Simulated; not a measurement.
# TePb (Fm-3m): modes against biaxial strain in the (001) plane

Wanted: the shifts of the zone-centre modes of TePb (Fm-3m) with strain.

Main program and level: unnamed code; DFT LDA, scalar-relativistic, plane waves, PAW; PAW set soft_1.

Most raw output is cut from this account.

In doubt: the program warns that the response may not be converged on this k-mesh (steps 5, 9), which bears on the force constants and all frequencies.

**1. Starting point**

It takes space group Fm-3m (No. 225, cubic). The conventional cell has a = 6.462 Å, b = 6.462 Å, c = 6.462 Å, α = 90.00°, β = 90.00°, γ = 90.00°. Nearest to Te lie 6 Pb at 3.23 Å. Pb has 6 Te at 3.23 Å nearest. Farther neighbours and most contacts between anions are not listed.

**2. Bringing the structure to rest**

The cell and atoms are relaxed, since residual forces and stress would shift the frequencies.

Input file input.yaml:

```yaml
crystal:
  lattice:
    - [0.0, 3.231, 3.231]
    - [3.231, 0.0, 3.231]
    - [3.231, 3.231, 0.0]
  atoms:
    - { symbol: Te, position: [0.5, 0.5, 0.5] }
    - { symbol: Pb, position: [0.0, 0.0, 0.0] }
kpoints:
  mp_grid: { grid: [8, 8, 8] }
hamiltonian:
  xc: lda
  pseudopotentials: { kind: paw, paw: { folder: soft_1 }, xc_functional: pbe }
scf:
  occupations: { method: gaussian, width: 0.02 }
output:
  forces: true
  stress: true
  eigenvalues: true
relax:
  adjacent_minimum: "off"
  f_tol: 0.005
  max_steps: 80
  cell: { stress_tol: 0.05 }
```

Command:

```sh
dft run input.yaml --threads 4 --pin off --max-ram 10240MiB --backend cpu --events-out ev --progress --plain --runs-dir out
```

Wall time 4.8 s (4 threads of Arm Neoverse N1, shared host); peak memory 0.35 GiB.

Relaxation path:

| step | energy less that of the first step (eV) | largest force component (eV/Å) | pressure (GPa) | volume (Å³) |
| --- | --- | --- | --- | --- |
| 1 | 0.0000 | 0.0000 | -1.70 | 67.46 |
| 2 | -0.0127 | 0.0000 | 0.67 | 64.09 |
| 3 | -0.0143 | 0.0000 | -0.05 | 65.01 |
| 4* | -0.0138 | 0.0000 | -0.05 | 65.01 |

Relaxation steps marked * repeat the geometry before them on a plane-wave basis chosen anew for their cell, so energy and pressure can jump there.

Forces are held to the 48 operations that the run works with; a distortion that breaks them can't arise in this run.

| conventional cell, symmetrised | before | after | change |
| --- | --- | --- | --- |
| a (Å) | 6.462 | 6.383 | -1.2 % |
| b (Å) | 6.462 | 6.383 | -1.2 % |
| c (Å) | 6.462 | 6.383 | -1.2 % |
| volume (Å³/atom) | 33.73 | 32.51 | -3.6 % |

The relaxed structure:

```xyz
2
Lattice="0.0000 3.1914 3.1914 3.1914 0.0000 3.1914 3.1914 3.1914 0.0000" Properties=species:S:1:pos:R:3 pbc="T T T"
Te    3.1914    3.1914    3.1914
Pb    0.0000    0.0000    0.0000
```

Numbers from this step:

* pressure: -0.04788 GPa
* gap on the k-mesh: 0.5784 eV
* volume per atom: 32.51 Å³

In this step the volume went from 33.73 to 32.51 Å³/atom.

**3. Bringing the structure to rest**

The relaxation is repeated from its end, on the mesh and smearing that suit the cell and gap now reached.

input.yaml, the sections that differ from step 2:

```yaml
crystal:
  lattice:
    - [0.0, 3.1914409327, 3.1914409327]
    - [3.1914409327, 0.0, 3.1914409327]
    - [3.1914409327, 3.1914409327, 0.0]
  atoms:
    - { symbol: Te, position: [0.5, 0.5, 0.5] }
    - { symbol: Pb, position: [0.0, 0.0, 0.0] }
kpoints:
  mp_grid: { grid: [10, 10, 10] }
# hamiltonian, scf, output, relax: as in step 2
```

The job ended after 5.4 s (4 threads; peak memory 0.38 GiB).

Little changed from the start: no atom moved by 0.005 Å and no cell edge by 0.1 %.

This step gave:

```
pressure          : 0.02589 GPa
gap on the k-mesh : 0.5748 eV
volume per atom   : 32.45 Å³
```

In this step the volume went from 32.51 to 32.45 Å³/atom.

**4. Tight relaxation**

A first tight relaxation and response on 12×12×12 k points, not shown, drew a warning on the mesh, so the tight relaxation is repeated on 20×20×20 points.

input.yaml, the sections that differ from step 3:

```yaml
crystal:
  lattice:
    - [0.0, 3.1901259266, 3.1901259266]
    - [3.1901259266, 0.0, 3.1901259266]
    - [3.1901259266, 3.1901259266, 0.0]
  atoms:
    - { symbol: Te, position: [0.5, 0.5, 0.5] }
    - { symbol: Pb, position: [0.0, 0.0, 0.0] }
kpoints:
  mp_grid: { grid: [20, 20, 20] }
scf:
  occupations: { method: fixed }
relax:
  adjacent_minimum: "off"
  f_tol: 0.001
  max_steps: 60
  cell: { stress_tol: 0.01 }
# hamiltonian, output: as in step 3
```

The job ended after 19 s (4 threads; peak memory 0.55 GiB).

Little changed from the start: no atom moved by 0.005 Å and no cell edge by 0.1 %.

Numbers from this step:

```
pressure          : -4.92e-4 GPa
gap on the k-mesh : 0.5759 eV
volume per atom   : 32.47 Å³
```

The forces vanish by symmetry and the pressure is 0.000 GPa, within the tolerances set. The cell now holds 32.47 Å³/atom.

**5. Modes at rest**

The modes at rest are the reference of the series, and the response to a field gives the dielectric tensor and the Born charges.

input.yaml: that of step 4 with these lines changed.

```diff
@@ -16,9 +16,6 @@
 output:
-  forces: true
-  stress: true
   eigenvalues: true
-relax:
-  adjacent_minimum: "off"
-  f_tol: 0.001
-  max_steps: 60
-  cell: { stress_tol: 0.01 }
+phonons:
+  method: dfpt
+  dielectric: true
+  rigid_motions: translations
```

Run time: 6.1 min. Hardware: 4 threads; peak memory 3.1 GiB.

This step gave:

```
sum-rule residual before enforcement                    : 9.34e-5 eV/Å²
miss of the charge sum rule                             : 0.006717 e
estimated error of the dielectric tensor                : 0.1229
estimated error of the Born charges                     : 0.02664 e
point group                                             : m-3m
highest optical mode at the zone centre (no LO-TO term) : 47.46 cm⁻¹
lowest optical zone-centre mode                         : 47.46 cm⁻¹
mean high-frequency dielectric constant                 : 32.78
largest Born charge (third of the trace)                : -6.059 e
mean static dielectric constant                         : 189.2
top of the zone-centre spectrum with the field          : 114.0 cm⁻¹
```

Without the LO-TO term. Patterns of degenerate modes are one choice out of their space. Modes at Γ, with each element's share of the kinetic energy:

```csv
mode,frequency (cm⁻¹),symmetry,Te %,Pb %
1,0.0,acoustic,38,62
2,0.0,acoustic,38,62
3,0.0,acoustic,38,62
4,47.5,T1u,62,38
5,47.5,T1u,62,38
6,47.5,T1u,62,38
```

Displacements in mode 6 (47.5 cm⁻¹), the largest set to 1:
```
Te1  0.00 -0.03  1.00
Pb2  0.00  0.02 -0.62
```

Optical modes at the zone centre, without and with the macroscopic field of the longitudinal modes; each column is sorted by frequency, so a row need not hold one and the same mode. Modes with and without the field, by row:

```
rank among optical modes  no field (cm⁻¹)  q along (1, 0, 0) (cm⁻¹)
                       1             47.5                      47.5
                       2             47.5                      47.5
                       3             47.5                       114
```

Born charge (rows field, columns displacement) (e), principal values of the symmetric part by kind of site:

| atom | atoms with these values | low | middle | high | mean |
| --- | --- | --- | --- | --- | --- |
| Te1 | 1 | -6.06 | -6.06 | -6.06 | -6.06 |
| Pb2 | 1 | 6.06 | 6.06 | 6.06 | 6.06 |

In full for Pb2:

```
6.06 0.00 0.00
0.00 6.06 0.00
0.00 0.00 6.06
```

High-frequency dielectric tensor:

```
32.78  0.00  0.00
 0.00 32.78  0.00
 0.00  0.00 32.78
```

Static dielectric tensor (ions relaxed, fixed cell):

```
189.2   0.0   0.0
  0.0 189.2   0.0
  0.0   0.0 189.2
```

Transverse modes. Infrared lines, with heights relative to the strongest:

```csv
position (cm⁻¹),label,relative intensity
48,T1u,100
```

Before it was imposed, the acoustic sum rule was missed by 9.3e-5 eV/Å² and the charge sum rule by 0.0067 e. Small misses are needed for a sound result but don't prove that mesh and cutoff are converged. The lowest optical mode is real, 47.5 cm⁻¹.

The log warns of the k mesh: “the force constants stand on the 20×20×20 k-mesh, whose period is 13.26 times the interband length at k = (0.0000, 0.0000, -0.5000), direct gap 0.576 eV, under 14: take them and everything formed from them as unconverged”. So the frequencies of this run count as unconverged too.

**6. Relaxation of a member: biaxial strain of +2 % in the (001) plane**

The cell takes a biaxial strain of +2 % in the (001) plane. The strained lengths are held, while the rest of the cell and the atoms relax.

input.yaml, the sections that differ from step 5:

```yaml
crystal:
  lattice:
    - [0.0, 3.2539284452, 3.18795872]
    - [3.2539284452, 0.0, 3.18795872]
    - [3.2539284452, 3.2539284452, 0.0]
  atoms:
    - { symbol: Te, position: [0.5, 0.5, 0.5] }
    - { symbol: Pb, position: [0.0, 0.0, 0.0] }
  conventional_axes: [[-1, 1, 1], [1, -1, 1], [1, 1, -1]]
scf:
  occupations: { method: gaussian, width: 0.02 }
output:
  forces: true
  stress: true
  eigenvalues: true
relax:
  adjacent_minimum: "off"
  f_tol: 0.001
  max_steps: 60
  cell: { stress_tol: 0.01, fix: [a, b, gamma] }
# kpoints, hamiltonian: as in step 5
# phonons: removed
```

Run time: 75 s. Hardware: 4 threads; peak memory 0.92 GiB; 4.9 min of CPU time.

Little changed from the start: no atom moved by 0.005 Å and no cell edge by 0.1 %.

This step gave:

```yaml
pressure: -1.645 GPa
gap_on_the_k_mesh: 0.6333 eV
volume_per_atom: 33.73 Å³
```

The forces vanish by symmetry.

**7. Zone-centre modes of the member: biaxial strain of +2 % in the (001) plane**

The zone-centre modes follow for biaxial strain of +2 % in the (001) plane, with the response to a field.

input.yaml, the sections that differ from step 6:

```yaml
crystal:
  lattice:
    - [0.0, 3.2539284452, 3.1856475317]
    - [3.2539284452, 0.0, 3.1856475317]
    - [3.2539284452, 3.2539284452, 0.0]
  atoms:
    - { symbol: Te, position: [0.5, 0.5, 0.5] }
    - { symbol: Pb, position: [0.0, 0.0, 0.0] }
scf:
  occupations: { method: fixed }
output:
  eigenvalues: true
phonons:
  method: dfpt
  dielectric: true
  rigid_motions: translations
# kpoints, hamiltonian: as in step 6
# relax: removed
```

Run time: 28 min. Hardware: 4 threads; peak memory 8.5 GiB.

This step gave:

```yaml
sum_rule_residual_before_enforcement: 2.63e-4 eV/Å²
miss_of_the_charge_sum_rule: 0.006154 e
estimated_error_of_the_dielectric_tensor: 0.1195
estimated_error_of_the_born_charges: 0.02884 e
point_group: 4/mmm
highest_optical_mode_at_the_zone_centre_no_lo_to_term: 48.74 cm⁻¹
lowest_optical_zone_centre_mode: 11.09 cm⁻¹
mean_high_frequency_dielectric_constant: 30.68
largest_born_charge_third_of_the_trace: -5.972 e
mean_static_dielectric_constant: 1765
top_of_the_zone_centre_spectrum_with_the_field: 117.9 cm⁻¹
```

Without the LO-TO term. Patterns of degenerate modes are one choice out of their space. The modes at Γ (shares of kinetic energy by element, %):

| mode | frequency (cm⁻¹) | symmetry | Te % | Pb % |
| --- | --- | --- | --- | --- |
| 1 | 0.0 | acoustic | 38 | 62 |
| 2 | 0.0 | acoustic | 38 | 62 |
| 3 | 0.0 | acoustic | 38 | 62 |
| 4 | 11.1 | Eu | 62 | 38 |
| 5 | 11.1 | Eu | 62 | 38 |
| 6 | 48.7 | A2u | 62 | 38 |

Transverse modes. Infrared lines, with heights relative to the strongest:

| position (cm⁻¹) | label | relative intensity |
| --- | --- | --- |
| 11 | Eu | 100 |
| 49 | A2u | 59 |

Without the LO-TO term the lowest optical mode is real, 11.1 cm⁻¹, and the highest lies at 48.7 cm⁻¹.

Between step 5 and this run (strain 2 %) the value for the highest optical mode at the zone centre (no LO-TO term) moves from 47.5 cm⁻¹ to 48.7 cm⁻¹ (+3 %).

**8. A member of the series: biaxial strain of -2 % in the (001) plane**

The cell takes a biaxial strain of -2 % in the (001) plane. The strained lengths are held, while the rest of the cell and the atoms relax.

input.yaml, the sections that differ from step 7:

```yaml
crystal:
  lattice:
    - [0.0, 3.126323408, 3.1921280198]
    - [3.126323408, 0.0, 3.1921280198]
    - [3.126323408, 3.126323408, 0.0]
  atoms:
    - { symbol: Te, position: [0.5, 0.5, 0.5] }
    - { symbol: Pb, position: [0.0, 0.0, 0.0] }
  conventional_axes: [[-1, 1, 1], [1, -1, 1], [1, 1, -1]]
scf:
  occupations: { method: gaussian, width: 0.02 }
output:
  forces: true
  stress: true
  eigenvalues: true
relax:
  adjacent_minimum: "off"
  f_tol: 0.001
  max_steps: 60
  cell: { stress_tol: 0.01, fix: [a, b, gamma] }
# kpoints, hamiltonian: as in step 7
# phonons: removed
```

The job ended after 70 s (4 threads; peak memory 0.88 GiB; 4.6 min of CPU time).

Little changed from the start: no atom moved by 0.005 Å and no cell edge by 0.1 %.

Numbers from this step:

```yaml
pressure: 2.162 GPa
gap_on_the_k_mesh: 0.4542 eV
volume_per_atom: 31.22 Å³
```

The forces vanish by symmetry.

**9. Modes of this member: biaxial strain of -2 % in the (001) plane**

The zone-centre modes follow for biaxial strain of -2 % in the (001) plane, with the response to a field.

input.yaml, the sections that differ from step 8:

```yaml
crystal:
  lattice:
    - [0.0, 3.126323408, 3.1940106248]
    - [3.126323408, 0.0, 3.1940106248]
    - [3.126323408, 3.126323408, 0.0]
  atoms:
    - { symbol: Te, position: [0.5, 0.5, 0.5] }
    - { symbol: Pb, position: [0.0, 0.0, 0.0] }
scf:
  occupations: { method: fixed }
output:
  eigenvalues: true
phonons:
  method: dfpt
  dielectric: true
  rigid_motions: translations
# kpoints, hamiltonian: as in step 8
# relax: removed
```

The job ended after 24 min (4 threads; peak memory 7.9 GiB).

Numbers from this step:

```yaml
sum_rule_residual_before_enforcement: 4.73e-4 eV/Å²
miss_of_the_charge_sum_rule: 0.01278 e
estimated_error_of_the_dielectric_tensor: 0.1483
estimated_error_of_the_born_charges: 0.03889 e
highest_optical_mode_at_the_zone_centre_no_lo_to_term: 69.35 cm⁻¹
lowest_optical_zone_centre_mode: 43.94 cm⁻¹
mean_high_frequency_dielectric_constant: 35.72
largest_born_charge_third_of_the_trace: -6.177 e
mean_static_dielectric_constant: 149.6
top_of_the_zone_centre_spectrum_with_the_field: 126.2 cm⁻¹
```

Without the LO-TO term. Patterns of degenerate modes are one choice out of their space. The modes at Γ (shares of kinetic energy by element, %):

```
mode  frequency (cm⁻¹)  symmetry  Te %  Pb %
   1               0.0  acoustic    38    62
   2               0.0  acoustic    38    62
   3               0.0  acoustic    38    62
   4              43.9       A2u    62    38
   5              69.3        Eu    62    38
   6              69.3        Eu    62    38
```

Displacements in mode 4 (43.9 cm⁻¹), the largest set to 1:
```
Te1  0.00  0.00  1.00
Pb2  0.00  0.00 -0.62
```

Displacements in mode 5 (69.3 cm⁻¹), the largest set to 1:
```
Te1  1.00  0.00  0.00
Pb2 -0.62  0.00  0.00
```

Transverse modes. Lines of the infrared spectrum (strongest = 100):

| position (cm⁻¹) | label | relative intensity |
| --- | --- | --- |
| 44 | A2u | 41 |
| 69 | Eu | 100 |

Without the LO-TO term the lowest optical mode is real, 43.9 cm⁻¹, and the highest lies at 69.3 cm⁻¹.

The log warns of the k mesh: “the force constants stand on the 20×20×20 k-mesh, whose period is 11.92 times the interband length at k = (0.0000, 0.0000, -0.5000), direct gap 0.454 eV, under 14: take them and everything formed from them as unconverged”. So the frequencies of this run count as unconverged too.

**10. All members side by side**

The members are set side by side, also those not shown above.

Stress is positive in compression; energies are extrapolated to zero smearing, and E0 is that at rest; the axis is the normal of the plane; the edges not held and the atoms are relaxed in each cell. State of the crystal along the series:

```
strain (%)  in-plane stress (GPa)  free strain along [001] (%)  E - E0 (meV/atom)  gap on mesh (eV)  ε∞ along the axis  ε∞ across the axis, mean  ε0 along the axis  ε0 across the axis, mean  largest Born charge in size, a third of the trace (e)  top mode with the field, highest of q along x, y and z (cm⁻¹)
        -2                  3.243                       0.1218               12.4            0.4542              34.27                     36.45              207.2                     120.8                                                  6.177                                                          126.2
        -1                  1.513                      0.06276               2.98            0.5243               33.4                     34.48              195.1                     143.2                                                  6.114                                                          120.1
         0               -4.92e-4                            0                  0            0.5759              32.78                     32.78              189.2                     189.2                                                  6.059                                                            114
         1                 -1.321                     -0.06793              2.755            0.6115              32.32                     31.31              186.8                     321.5                                                  6.012                                                          116.2
         2                 -2.467                      -0.1404               10.6            0.6333              31.98                     30.03              187.3                      2553                                                  5.972                                                          117.9
```

Without the LO-TO term; optical modes are counted from below at rest and tracked from member to member by their patterns, and modes that stay within 0.3 cm⁻¹ of each other stand once; labels, where given, are those at rest; the edges not held and the atoms are relaxed in each cell. Optical modes along the series:

```
strain (%)  optical mode 1 T1u, doublet (cm⁻¹)  optical mode 2 T1u, singlet (cm⁻¹)
        -2                               69.35                               43.94
        -1                               58.94                               46.05
         0                               47.46                               47.46
         1                               33.73                               48.32
         2                               11.09                               48.74
```

Value and slope at zero strain of a cubic (a lower polynomial where under five rows exist) through the rows within 2 % of rest. Slopes at rest:

```csv
mode,frequency (cm⁻¹),shift per percent of strain (cm⁻¹),shift per GPa of compressive stress (cm⁻¹)
"optical mode 2 T1u, singlet",47.5,1.11,-0.79
```

**11. Outcome**

| Item | Value |
| --- | --- |
| members | 5 |
| highest optical mode at the zone centre (no LO-TO term), at rest | 47.46 cm⁻¹ |
| biaxial modulus in the (001) plane | 141 GPa |
| optical mode 2 T1u, singlet, shift per percent | 1.11 cm⁻¹ |

What this shows: The stress changes by 1.41 GPa for each percent, a biaxial modulus of 141 GPa in the (001) plane. For each percent the free edge responds with -0.07 %. The strain lowers the symmetry: the level at 47.5 cm⁻¹ splits, into 69.3 and 43.9 cm⁻¹ at -2 %. Within 2 % of rest optical mode 2 T1u, singlet bends away from a straight line, so a single slope holds only near rest. 4 further members of the series met a limit of time or did not converge and are missing. With the field response the log warns that the k mesh is coarse for the force constants too, so the frequencies are to be taken as unconverged. These are harmonic frequencies at zero temperature: anharmonic shifts, linewidths and thermal expansion are left out. Spin-orbit coupling is left out, which can matter for the heavy elements here. The PAW files were made for PBE; the program adapts parts of them to the functional of the run, but their partial waves stay those of PBE, an approximation that was not tested in this session. Only the zone centre was solved, so an instability at another wavevector cannot show here.

[Logs are printed without paths, hosts, clocks, repeated set-up lines and the standing remarks that a program may print on its own settings, such as how far it seeks lower states.]

[Hosts, paths, dates, database ids (printed as entryN), source tags and the programs' standing remarks are cut or masked in the printed files.]
